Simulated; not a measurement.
# The substitutional impurity Ga_Li in LiF (Fm-3m) at charge +1

One charge state (+1) of a substitutional impurity in LiF (Fm-3m), run in a cell of 54 host atoms with 1 Li taken out and 1 Ga put in.

Method: plane-wave PAW DFT, PBEsol; relaxation and single points of a defect supercell at fixed charge in a uniform background.

## 1. The starting structure

The cell holds 54 atoms: 26 Li, 27 F and 1 Ga. Its edges and angles: a = 8.499 Å, b = 8.499 Å, c = 8.499 Å, α = 60.0°, β = 60.0°, γ = 60.0°. It derives from LiF (space group Fm-3m). Nearest the centre at fractional (0.667, 0.667, 0.333): Ga51 at 0.00 Å, F32 at 2.00 Å, F34 at 2.00 Å, F28 at 2.00 Å, F44 at 2.00 Å, F46 at 2.00 Å, F50 at 2.00 Å, Li35 at 2.83 Å. The cell carries charge +1.

Known beforehand: the electronic dielectric constant, 2.09, and the static one, 9.46, from a response run on this crystal (DFPT, PBEsol) at that run's own cell.

The cell's shortest repeat is 8.5 Å.

The run is spin-polarised, with the moment locked to 1 μB.

## 2. Geometry, PBEsol

Each atom starts 0.05 Å or so off its site in a random direction: a symmetric start keeps its symmetry, and would miss off-centre moves and Jahn–Teller distortions. Forces are taken at one point at (¼, ¼, ¼). The cell holds 1 electron fewer than the neutral one, with a uniform background that keeps it neutral on the whole. The electron count is odd, so at least one spin is unpaired; this run locks the moment at 1 μB.

Contents of qp1_M1.relax/input.yaml:

```yaml
crystal:
  lattice:
    - [0.0, 6.00988155, 6.00988155]
    - [6.00988155, 0.0, 6.00988155]
    - [6.00988155, 6.00988155, 0.0]
  atoms:
    - { symbol: Li, position: [0.0, 0.0, 0.0] }
    - { symbol: F, position: [0.16666667, 0.16666667, 0.16666667] }
    - { symbol: Li, position: [0.0, 0.0, 0.33333333] }
    - { symbol: F, position: [0.16666667, 0.16666667, 0.5] }
    - { symbol: Li, position: [0.0, 0.0, 0.66666667] }
    - { symbol: F, position: [0.16666667, 0.16666667, 0.83333333] }
    - { symbol: Li, position: [0.0, 0.33333333, 0.0] }
    - { symbol: F, position: [0.16666667, 0.5, 0.16666667] }
    - { symbol: Li, position: [0.0, 0.33333333, 0.33333333] }
    - { symbol: F, position: [0.16666667, 0.5, 0.5] }
    - { symbol: Li, position: [0.0, 0.33333333, 0.66666667] }
    - { symbol: F, position: [0.16666667, 0.5, 0.83333333] }
    - { symbol: Li, position: [0.0, 0.66666667, 0.0] }
    - { symbol: F, position: [0.16666667, 0.83333333, 0.16666667] }
    - { symbol: Li, position: [0.0, 0.66666667, 0.33333333] }
    - { symbol: F, position: [0.16666667, 0.83333333, 0.5] }
    - { symbol: Li, position: [0.0, 0.66666667, 0.66666667] }
    - { symbol: F, position: [0.16666667, 0.83333333, 0.83333333] }
    - { symbol: Li, position: [0.33333333, 0.0, 0.0] }
    - { symbol: F, position: [0.5, 0.16666667, 0.16666667] }
    - { symbol: Li, position: [0.33333333, 0.0, 0.33333333] }
    - { symbol: F, position: [0.5, 0.16666667, 0.5] }
    - { symbol: Li, position: [0.33333333, 0.0, 0.66666667] }
    - { symbol: F, position: [0.5, 0.16666667, 0.83333333] }
    - { symbol: Li, position: [0.33333333, 0.33333333, 0.0] }
    - { symbol: F, position: [0.5, 0.5, 0.16666667] }
    - { symbol: Li, position: [0.33333333, 0.33333333, 0.33333333] }
    - { symbol: F, position: [0.5, 0.5, 0.5] }
    - { symbol: Li, position: [0.33333333, 0.33333333, 0.66666667] }
    - { symbol: F, position: [0.5, 0.5, 0.83333333] }
    - { symbol: Li, position: [0.33333333, 0.66666667, 0.0] }
    - { symbol: F, position: [0.5, 0.83333333, 0.16666667] }
    - { symbol: Li, position: [0.33333333, 0.66666667, 0.33333333] }
    - { symbol: F, position: [0.5, 0.83333333, 0.5] }
    - { symbol: Li, position: [0.33333333, 0.66666667, 0.66666667] }
    - { symbol: F, position: [0.5, 0.83333333, 0.83333333] }
    - { symbol: Li, position: [0.66666667, 0.0, 0.0] }
    - { symbol: F, position: [0.83333333, 0.16666667, 0.16666667] }
    - { symbol: Li, position: [0.66666667, 0.0, 0.33333333] }
    - { symbol: F, position: [0.83333333, 0.16666667, 0.5] }
    - { symbol: Li, position: [0.66666667, 0.0, 0.66666667] }
    - { symbol: F, position: [0.83333333, 0.16666667, 0.83333333] }
    - { symbol: Li, position: [0.66666667, 0.33333333, 0.0] }
    - { symbol: F, position: [0.83333333, 0.5, 0.16666667] }
    - { symbol: Li, position: [0.66666667, 0.33333333, 0.33333333] }
    - { symbol: F, position: [0.83333333, 0.5, 0.5] }
    - { symbol: Li, position: [0.66666667, 0.33333333, 0.66666667] }
    - { symbol: F, position: [0.83333333, 0.5, 0.83333333] }
    - { symbol: Li, position: [0.66666667, 0.66666667, 0.0] }
    - { symbol: F, position: [0.83333333, 0.83333333, 0.16666667] }
    - { symbol: Ga, position: [0.66666667, 0.66666667, 0.33333333] }
    - { symbol: F, position: [0.83333333, 0.83333333, 0.5] }
    - { symbol: Li, position: [0.66666667, 0.66666667, 0.66666667] }
    - { symbol: F, position: [0.83333333, 0.83333333, 0.83333333] }
  host:
    repeats: [3, 3, 3]
    atoms:
      - { symbol: Li, position: [0.0, 0.0, 0.0] }
      - { symbol: F, position: [0.5, 0.5, 0.5] }
total_charge: 1
basis:
  ecutwfc: 420
  xc_grid: 2
hamiltonian:
  xc: pbesol
  pseudopotentials: { kind: paw, paw: { folder: soft_1 }, xc_functional: pbe }
kpoints:
  mp_grid: { grid: [1, 1, 1], shift: [0.25, 0.25, 0.25] }
magnetization:
  spin_polarized: true
  initial_magnetization: 1
  spin_locking: { lock_magnetization: hard }
scf:
  occupations: { method: fixed }
  max_iter: 60
output:
  forces: true
  charged_corrections:
    epsilon: 2.09
    static_epsilon: 9.46
    defect_position: [0.666667, 0.666667, 0.333333]
relax:
  f_tol: 0.02
  max_steps: 80
  random_displacement: { amplitude: 0.05, seed: 9422 }
checkpoint:
  write: "../qp1_M1.relax.run"
  compress: false
  write_wavefunctions: true
  write_every: 100000
```

Started as:

```
> dft run input.yaml --threads 4 --pin off --max-ram 7536MiB --backend cpu --events-out ev --progress --plain --runs-dir out
```

Numbers of over 12 decimals in the logs are rounded to 6 here.

The program printed:

```text
[... repeated set-up lines and file paths are left out, and long positions are rounded to six places ...]
Engine: dft, aarch64-unknown-linux-gnu
Pseudopotentials: kind: paw
Pseudopotential: Li, paw, valence charge 3, recommended cutoff 420 eV (normal), soft_1/Li.paw
Pseudopotential: F, paw, valence charge 7, recommended cutoff 420 eV (normal), soft_1/F.paw
Pseudopotential: Ga, paw, valence charge 13, recommended cutoff 420 eV (normal), soft_1/Ga.paw
Functional definition: PBEsol
  exchange = pbesol_x
  correlation = pbesol_c
Crystal: 54 atoms, lattice volume = 434.138 Å³
Basis set: ecut = 420 eV, 8441 PW (Γ), exchange–correlation on 120×120×120 points (8 copies of the dense FFT grid, shifted against one another)
Bands: 194, of which v1, the nominal top of the filled ones, is band 140 counted from 1 (139 counted from 0)
Symmetry: 1 space group operations
k-points: 1
Non-local potential: Li, projectors of the file, l = 0: 3, l = 1: 2, l = 2: 1
Non-local potential: F, projectors of the file, l = 0: 2, l = 1: 2, l = 2: 1
Non-local potential: Ga, projectors of the file, l = 0: 2, l = 1: 2, l = 2: 3, l = 3: 1
PAW form: soft (Blöchl's): semilocal exchange-correlation on the pseudo side does not see the compensation charge
PAW frozen core: F, regenerated for the run's functional, and the local potential with it (the file was generated under x = pbe(κ = 0.804, μ = 0.219515), c = pbe(β = 0.066725))
PAW frozen core: Ga, regenerated for the run's functional, and the local potential with it (the file was generated under x = pbe(κ = 0.804, μ = 0.219515), c = pbe(β = 0.066725))
PAW one-centre angular grid: Li, 110 points (default); XC on 64 Gauss nodes
PAW one-centre angular grid: F, 110 points (default); XC on 64 Gauss nodes
PAW one-centre angular grid: Ga, 590 points (default); XC on 64 Gauss nodes
Initial density: superposition of atomic densities (chi_scale 0.1, normalization cell, long waves kept (reshape's long-wave potential 0.57 eV rms))
Starting moments: Σ|m| = 1 μB on 54 of 54 sites
Initial wavefunctions: pseudopotential atomic-orbital guess
Functional: x = pbesol(κ = 0.804, μ = 0.123457), c = pbesol(β = 0.046)
SCF iter   1: F=—  HF=-30720.268708 eV  |F-HF|=—  |Δ(HF+E_count)|=         —  Δρ=4.93e-2 (↑4.22e-2 ↓4.93e-2)  dr2=2.30e1  dr2_m=2.38e-1  M=1.000 μB ∫|m|=1.107 μB  β_m=0.30  ethr=3.10e-3  ⟨swp⟩=4.0  Hψ=1195  notcnv=0  defer=102
preconditioner: auto → Resta (q_TF=auto, 2.534 Å⁻¹)  ε∞=2.8  [insulator: Δε(μ)=3.340 eV  Ē_g=19.420 eV  n_scr=112 (ndim 8)  ℏωp=26.3 eV  f_vac=0.000  ε∞_Penn≈2.8]
spin=Collinear: Resta preconditioning applied to the charge; magnetization (m = ρ↑ − ρ↓) channel mixes plain (no charge-response kernel on spin).
SCF iter   2: F=—  HF=-30717.239363 eV  |F-HF|=—  |Δ(HF+E_count)|=    3.03e0  Δρ=3.18e-2 (↑2.70e-2 ↓3.18e-2)  dr2=9.04e0  dr2_m=1.21e-1  M=1.000 μB ∫|m|=1.115 μB  β_m=0.51  ethr=3.10e-3  ⟨swp⟩=3.0  Hψ=622  notcnv=0  defer=102
SCF iter   3: F=—  HF=-30716.677835 eV  |F-HF|=—  |Δ(HF+E_count)|=   5.62e-1  Δρ=8.89e-3 (↑7.67e-3 ↓8.89e-3)  dr2=8.57e-1  dr2_m=1.06e-2  M=1.000 μB ∫|m|=1.135 μB  β_m=0.57  ethr=3.10e-3  ⟨swp⟩=2.5  Hψ=531  notcnv=0  defer=103
SCF iter   4: F=—  HF=-30716.724513 eV  |F-HF|=—  |Δ(HF+E_count)|=   4.67e-2  Δρ=2.55e-3 (↑2.55e-3 ↓2.10e-3)  dr2=4.78e-2  dr2_m=4.96e-4  M=1.000 μB ∫|m|=1.150 μB  β_m=0.78  ethr=3.07e-4  ⟨swp⟩=3.0  Hψ=528  notcnv=0  defer=104
SCF iter   5: F=—  HF=-30716.774698 eV  |F-HF|=—  |Δ(HF+E_count)|=   5.02e-2  Δρ=1.55e-3 (↑1.54e-3 ↓1.55e-3)  dr2=2.04e-2  dr2_m=7.87e-6  M=1.000 μB ∫|m|=1.151 μB  β_m=0.71  ethr=1.71e-5  ⟨swp⟩=3.0  Hψ=522  notcnv=0  defer=105
SCF iter   6: F=—  HF=-30716.769521 eV  |F-HF|=—  |Δ(HF+E_count)|=   5.18e-3  Δρ=2.32e-4 (↑2.32e-4 ↓1.84e-4)  dr2=2.58e-4  dr2_m=6.74e-6  M=1.000 μB ∫|m|=1.151 μB  β_m=0.75  ethr=7.30e-6  ⟨swp⟩=3.0  Hψ=523  notcnv=0  defer=105
SCF iter   7: F=—  HF=-30716.770466 eV  |F-HF|=—  |Δ(HF+E_count)|=   9.46e-4  Δρ=7.32e-5 (↑7.32e-5 ↓7.13e-5)  dr2=5.66e-5  dr2_m=3.76e-7  M=1.000 μB ∫|m|=1.151 μB  β_m=0.82  ethr=9.23e-8  ⟨swp⟩=2.0  Hψ=624  notcnv=0  defer=105
SCF iter   8: F=—  HF=-30716.770517 eV  |F-HF|=—  |Δ(HF+E_count)|=   5.04e-5  Δρ=4.56e-5 (↑4.56e-5 ↓4.53e-5)  dr2=1.99e-5  dr2_m=4.98e-8  M=1.000 μB ∫|m|=1.151 μB  β_m=0.70  ethr=2.03e-8  ⟨swp⟩=2.0  Hψ=508  notcnv=0  defer=105
SCF iter   9: F=-30716.770514 eV  HF=-30716.770514 eV  |F-HF|=1.67e-7  |Δ(HF+E_count)|=   2.41e-6  Δρ=6.33e-6 (↑5.60e-6 ↓6.33e-6)  dr2=2.70e-7  dr2_m=4.86e-9  M=1.000 μB ∫|m|=1.151 μB  ethr=3.58e-9  ⟨swp⟩=3.0  Hψ=900  notcnv=0
SCF 1 converged in 9 iterations: F = -30716.770514 eV  dr2 = 2.70e-7
  greatest PAW one-centre occupation: 1.000 electrons in one spin orbital (limit 2), on the Li atom at site 2 (counted from 0), in its partial waves of l = 0
relax step   1: F+E_penalty+E_count = -30716.77051447 eV  Δ(F+E_penalty+E_count) = +0.000e0 eV  max|allowed force component| = 1.463e0 eV/Å  Δτ_max = 0.0000 Å  (9 SCF iters, dr2 threshold 1.00e-5 eV, accepted)
[... the SCF cycles and remarks between the steps are left out from here to the last step ...]
relax step   2: F+E_penalty+E_count = -30717.51510097 eV  Δ(F+E_penalty+E_count) = -7.446e-1 eV  max|allowed force component| = 7.377e-1 eV/Å  Δτ_max = 0.0627 Å  (5 SCF iters, dr2 threshold 1.00e-4 eV, accepted)
relax step   3: F+E_penalty+E_count = -30717.86954191 eV  Δ(F+E_penalty+E_count) = -3.544e-1 eV  max|allowed force component| = 9.482e-2 eV/Å  Δτ_max = 0.0894 Å  (6 SCF iters, dr2 threshold 3.40e-5 eV, accepted)
relax step   4: F+E_penalty+E_count = -30717.87837346 eV  Δ(F+E_penalty+E_count) = -8.832e-3 eV  max|allowed force component| = 1.665e-2 eV/Å  Δτ_max = 0.0201 Å  (7 SCF iters, dr2 threshold 5.62e-7 eV, accepted)
iter 1 solved again at ethr=8.65e-12 eV; its pass at ethr=3.10e-3 eV (dr2=2.41e-8 eV) is discarded
SCF iter   1: F=—  HF=-30717.878373 eV  |F-HF|=—  |Δ(HF+E_count)|=         —  Δρ=1.42e-6 (↑1.36e-6 ↓1.42e-6)  dr2=2.42e-8  dr2_m=5.72e-10  M=1.000 μB ∫|m|=1.159 μB  β_m=0.30  ethr=8.65e-12  ⟨swp⟩=1.0  Hψ=930  notcnv=0  defer=100
SCF iter   2: F=-30717.878373 eV  HF=-30717.878373 eV  |F-HF|=7.62e-9  |Δ(HF+E_count)|=   5.80e-9  Δρ=1.01e-6 (↑9.77e-7 ↓1.01e-6)  dr2=1.36e-8  dr2_m=3.13e-10  M=1.000 μB ∫|m|=1.159 μB  ethr=8.65e-12  ⟨swp⟩=2.0  Hψ=675  notcnv=0
SCF 5 converged in 2 iterations: F = -30717.878373 eV  dr2 = 1.36e-8
relax step   5: F+E_penalty+E_count = -30717.87837346 eV  Δ(F+E_penalty+E_count) = -2.066e-9 eV  max|allowed force component| = 1.666e-2 eV/Å  Δτ_max = 0.0000 Å  (2 SCF iters, accepted)
NSCF: frozen V_eff on 1 k-points
the band table was solved once a step of the walk had ended and its energy, with any forces and stress, was formed, with the checks that follow a solve (1825 applications of the Hamiltonian). They found nothing against the state; [...]
SCF converged after 2 iterations
Magnetization: 1.0000 μB (140.0000 up, 139.0000 down)
Absolute magnetization: 1.0362 μB (∫|ρ↑−ρ↓|, with the PAW one-centre terms)
Spin contamination: 0.0007 ħ² per cell (⟨S²⟩ above its minimum at these occupations)
Per-site moments (μB) at R_I (Å): [(0.00178931, 0.808573), (-0.000110819, 0.799299), (8.595746278756436e-5, 0.826734), [... 51 left out ...]
Free energy (F): -30717.878373 eV
Harris-Foulkes:  -30717.878373 eV  (|F-HF|=7.62e-9)
Internal energy: -30717.878373 eV  (E = F + TS)
E sigma→0 (E₀):  -30717.878373 eV
Fermi energy:    6.215204 (↑ 6.215204, ↓ 1.388070) eV
--- Per-component energies (eV) ---
  E_band       = -3060.875979
  E_kinetic    = 5912.860715
  E_local      = -18784.150135  (includes V_loc(G=0)·N_el)
  E_nonlocal   = 1764.494062
  E_hartree    = 6936.857030
  E_xc         = -2364.784313
  E_vxc        = -3029.728901  (∫ρ·V_xc dr)
  E_paw        = -7890.792195  (= ΣΔE_a)
  E_vpaw       = -2798.090875  (= ΣTr[D̂ρ^β])
  E_aug_tail   = 0.025233  (compensation charges beyond the density's cutoff)
  E_ewald      = -16294.397701
  E_core_change = 2.008931  (= ΣΔE_core)
  E_smearing   = -0.000000  (= −TS)
  E_closure    = 0.000000  (closes the sum)
  E_deformation_potential = 16.101027  (in the stress; not in F)
  Σ components = -30717.878373   (vs F -30717.878373, Δ=0.00e0)
--- Forces (eV/Å), atoms counted from 1 ---
  atom   1  Li     0.00393611     0.00267603    -0.00050718
  atom   2  F     -0.00143604     0.00011304     0.00237630
  [... 25 atoms left out ...]
  atom  28  F      0.00191221    -0.00042442    -0.01324992
  [... 3 atoms left out ...]
  atom  32  F      0.00026255    -0.01665495    -0.00037212
  [... 1 atom left out ...]
  atom  34  F      0.00940996    -0.00074830     0.00130038
  atom  35  Li    -0.00255304    -0.00315541     0.00495748
  [... 8 atoms left out ...]
  atom  44  F     -0.01387332     0.00262168     0.00119222
  [... 1 atom left out ...]
  atom  46  F      0.00023746     0.00857598     0.00111457
  atom  47  Li    -0.00207500    -0.00301809     0.00587667
  [... 2 atoms left out ...]
  atom  50  F     -0.00140259     0.00072359     0.01259377
  atom  51  Ga     0.00315107     0.00033271     0.00342724
  [... 1 atom left out ...]
  atom  53  Li    -0.00312005    -0.00562926     0.00123306
  [... 1 atom left out ...]
  max |Σ_I F_I| component: 5.43e-5 eV/Å
--- Charged-cell corrections in eV (Makov–Payne, q = +1.000 e, ε = 9.460) ---
  F (periodic)     = -30717.878373  (uncorrected; the corrections below are reported, never added to it)
  E_corr1          = +0.290309  (monopole, q²α_M/2εL)
  F Makov-Payne    = -30717.588064  (F + E_corr1; no measured alignment; for a localised charge, not one spread in a band: unchecked)
  no potential alignment in this run, which stands beside a crystal: run the host's input off dft write-host-input, and read the two finished runs by dft place-levels (neither reads a slab, a wire or a sheet, whose cell leaves a vacuum)
--- Band table (eV) ---
  k-point 0 ↑: bands = ["-38.7165", "-38.7000", "-38.6956", "-38.6950", [... 186 left out ...] "18.7159", "18.7327", "18.9821", "19.0011"]
  k-point 0 ↓: bands = ["-38.7154", "-38.6990", "-38.6945", "-38.6940", [... 186 left out ...] "18.7409", "18.7594", "19.0551", "19.0557"]
--- Relaxed structure (5 steps of the walk, 5 accepted, 0 SCFs on fresh bases) ---
  F+E_penalty+E_count = -30717.87837346 eV   max|allowed force component| = 1.666e-2 eV/Å
  atoms:
    - { symbol: Li, position: [0.004010, 0.003238, -0.003738] }
    - { symbol: F, position: [0.166965, 0.166270, 0.166212] }
    [... 25 atoms left out ...]
    - { symbol: F, position: [0.493778, 0.492877, 0.506336] }
    [... 3 atoms left out ...]
    - { symbol: F, position: [0.493848, 0.839124, 0.160228] }
    [... 1 atom left out ...]
    - { symbol: F, position: [0.493911, 0.839575, 0.506820] }
    - { symbol: Li, position: [0.322059, 0.666260, 0.678371] }
    [... 8 atoms left out ...]
    - { symbol: F, position: [0.839855, 0.493050, 0.160147] }
    [... 1 atom left out ...]
    - { symbol: F, position: [0.840404, 0.493077, 0.506844] }
    - { symbol: Li, position: [0.667012, 0.321229, 0.678469] }
    [... 2 atoms left out ...]
    - { symbol: F, position: [0.840203, 0.839582, 0.160471] }
    - { symbol: Ga, position: [0.667040, 0.666174, 0.333479] }
    [... 1 atom left out ...]
    - { symbol: Li, position: [0.667138, 0.666251, 0.678331] }
    [... 1 atom left out ...]
```

Wall time 35 s (4 threads of Arm Neoverse V1, shared host); peak memory 1.3 GiB; 2.2 min of CPU time.

The steps of the relaxation:

```tsv
step	energy less that of the first step (eV)	largest force component (eV/Å)
1	0.0000	1.4629
2	-0.7446	0.7377
3	-1.0990	0.0948
4	-1.1079	0.0167
5	-1.1079	0.0167
```

The atoms that moved most (Å, from the sites as typed, ahead of the random displacement, the mean shift of all atoms taken out):

```tsv
atom	dx	dy	dz	length
Li15	0.001	0.070	0.070	0.100
Li47	0.000	0.070	-0.070	0.100
Li9	-0.070	0.070	0.000	0.099
Li39	0.070	0.001	0.071	0.099
Li49	-0.070	-0.070	-0.001	0.099
Li37	0.001	-0.070	0.070	0.099
Li33	-0.002	-0.070	-0.070	0.099
Li53	0.070	0.070	0.001	0.099
```

The largest force component ends at 0.0167 eV/Å, within the tolerance of 0.02 eV/Å. The energy fell by 1.11 eV, counted from the randomly displaced start.

Neighbours of Ga51 at the end:

```tsv
atom	distance (Å)
F32	2.082
F44	2.082
F28	2.083
F50	2.083
F46	2.084
F34	2.084
Li45	2.931
Li35	2.932
Li53	2.932
Li47	2.932
Li9	2.932
Li13	2.932
Li21	2.932
Li33	2.932
Li15	2.932
Li49	2.933
```

[end of part 1 of 2]

[Logs are printed without paths, hosts, clocks, repeated set-up lines and the standing remarks that a program may print on its own settings, such as how far it seeks lower states.]

[Hosts, paths, dates, database ids (printed as entryN), source tags and the programs' standing remarks are cut or masked in the printed files.]

[A defect's name tells the site on which it was built; relaxed atoms can leave that site.]

[For some hosts the program warned that the k-mesh of the response run may be too coarse for force constants and the static dielectric constant; such warnings are not shown here.]
